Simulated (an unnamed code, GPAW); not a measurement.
HgIBr sheet (P3m1):

```xyz
3
Lattice="4.2709 0.0000 0.0000 2.1355 3.6987 0.0000 0.0000 0.0000 19.2589" Properties=species:S:1:pos:R:3 pbc="T T T"
Hg    4.2709    2.4658    9.5184
I     2.1355    1.2329   11.2820
Br    4.2709    0.0000    7.9769
```

Question: How large are the leading components of χ(2) far below the gap, by density functional theory with PBE, without spin-orbit coupling?

Answer: By program:

```
component  GPAW, PBE, without local fields, mesh 18×18×1 (nm·pm/V)  unnamed, PBE, with local fields (nm·pm/V)
      xxy                                                     16.3                                      20.7
      xxz                                                     11.9                                       1.4
      yyy                                                        -                                      20.7
      yyz                                                        -                                       1.4
      zxx                                                     56.9                                         -
      zzz                                                     16.4                                       0.2
```

Sizes are given without sign; a dash marks a component that a run didn't give. The space group P3m1 has no centre of inversion. Far below the gap xxz and zxx should agree (Kleinman symmetry); where they don't, the sum isn't converged. The columns differ in physics, since local fields as a rule lower χ(2), and sums over mesh points converge slowly, so differences of tens of per cent are common.

Note: cells built here by substitution need not match a known phase.

Measured cost of this study's runs, whether or not they are used above (PBE, HgIBr, 3 atoms), on shared hosts:

| program | run | k-mesh | cutoff | hardware | wall time |
| --- | --- | --- | --- | --- | --- |
| unnamed code | cell relaxation | 6×6×1 | 420 eV | 1 thread of Arm Neoverse V1 | 49 s |
| unnamed code | cell relaxation | 8×8×1 | 420 eV | 4 threads of Intel Xeon Platinum 8375C at 2.90GHz (Ice Lake) | 15 s |
| unnamed code | SCF and bands | 7×7×1 | 420 eV | 4 threads of Intel Xeon Platinum 8375C at 2.90GHz (Ice Lake) | 8.8 s |
| unnamed code | dielectric response | 7×7×1 | 420 eV | 4 threads of Intel Xeon Platinum 8375C at 2.90GHz (Ice Lake) | 13 min |

Each time is that of one step. Some steps read the files of earlier runs, which need not all be listed here.

[Logs are printed without paths, hosts, clocks, repeated set-up lines and the standing remarks that a program may print on its own settings, such as how far it seeks lower states.]
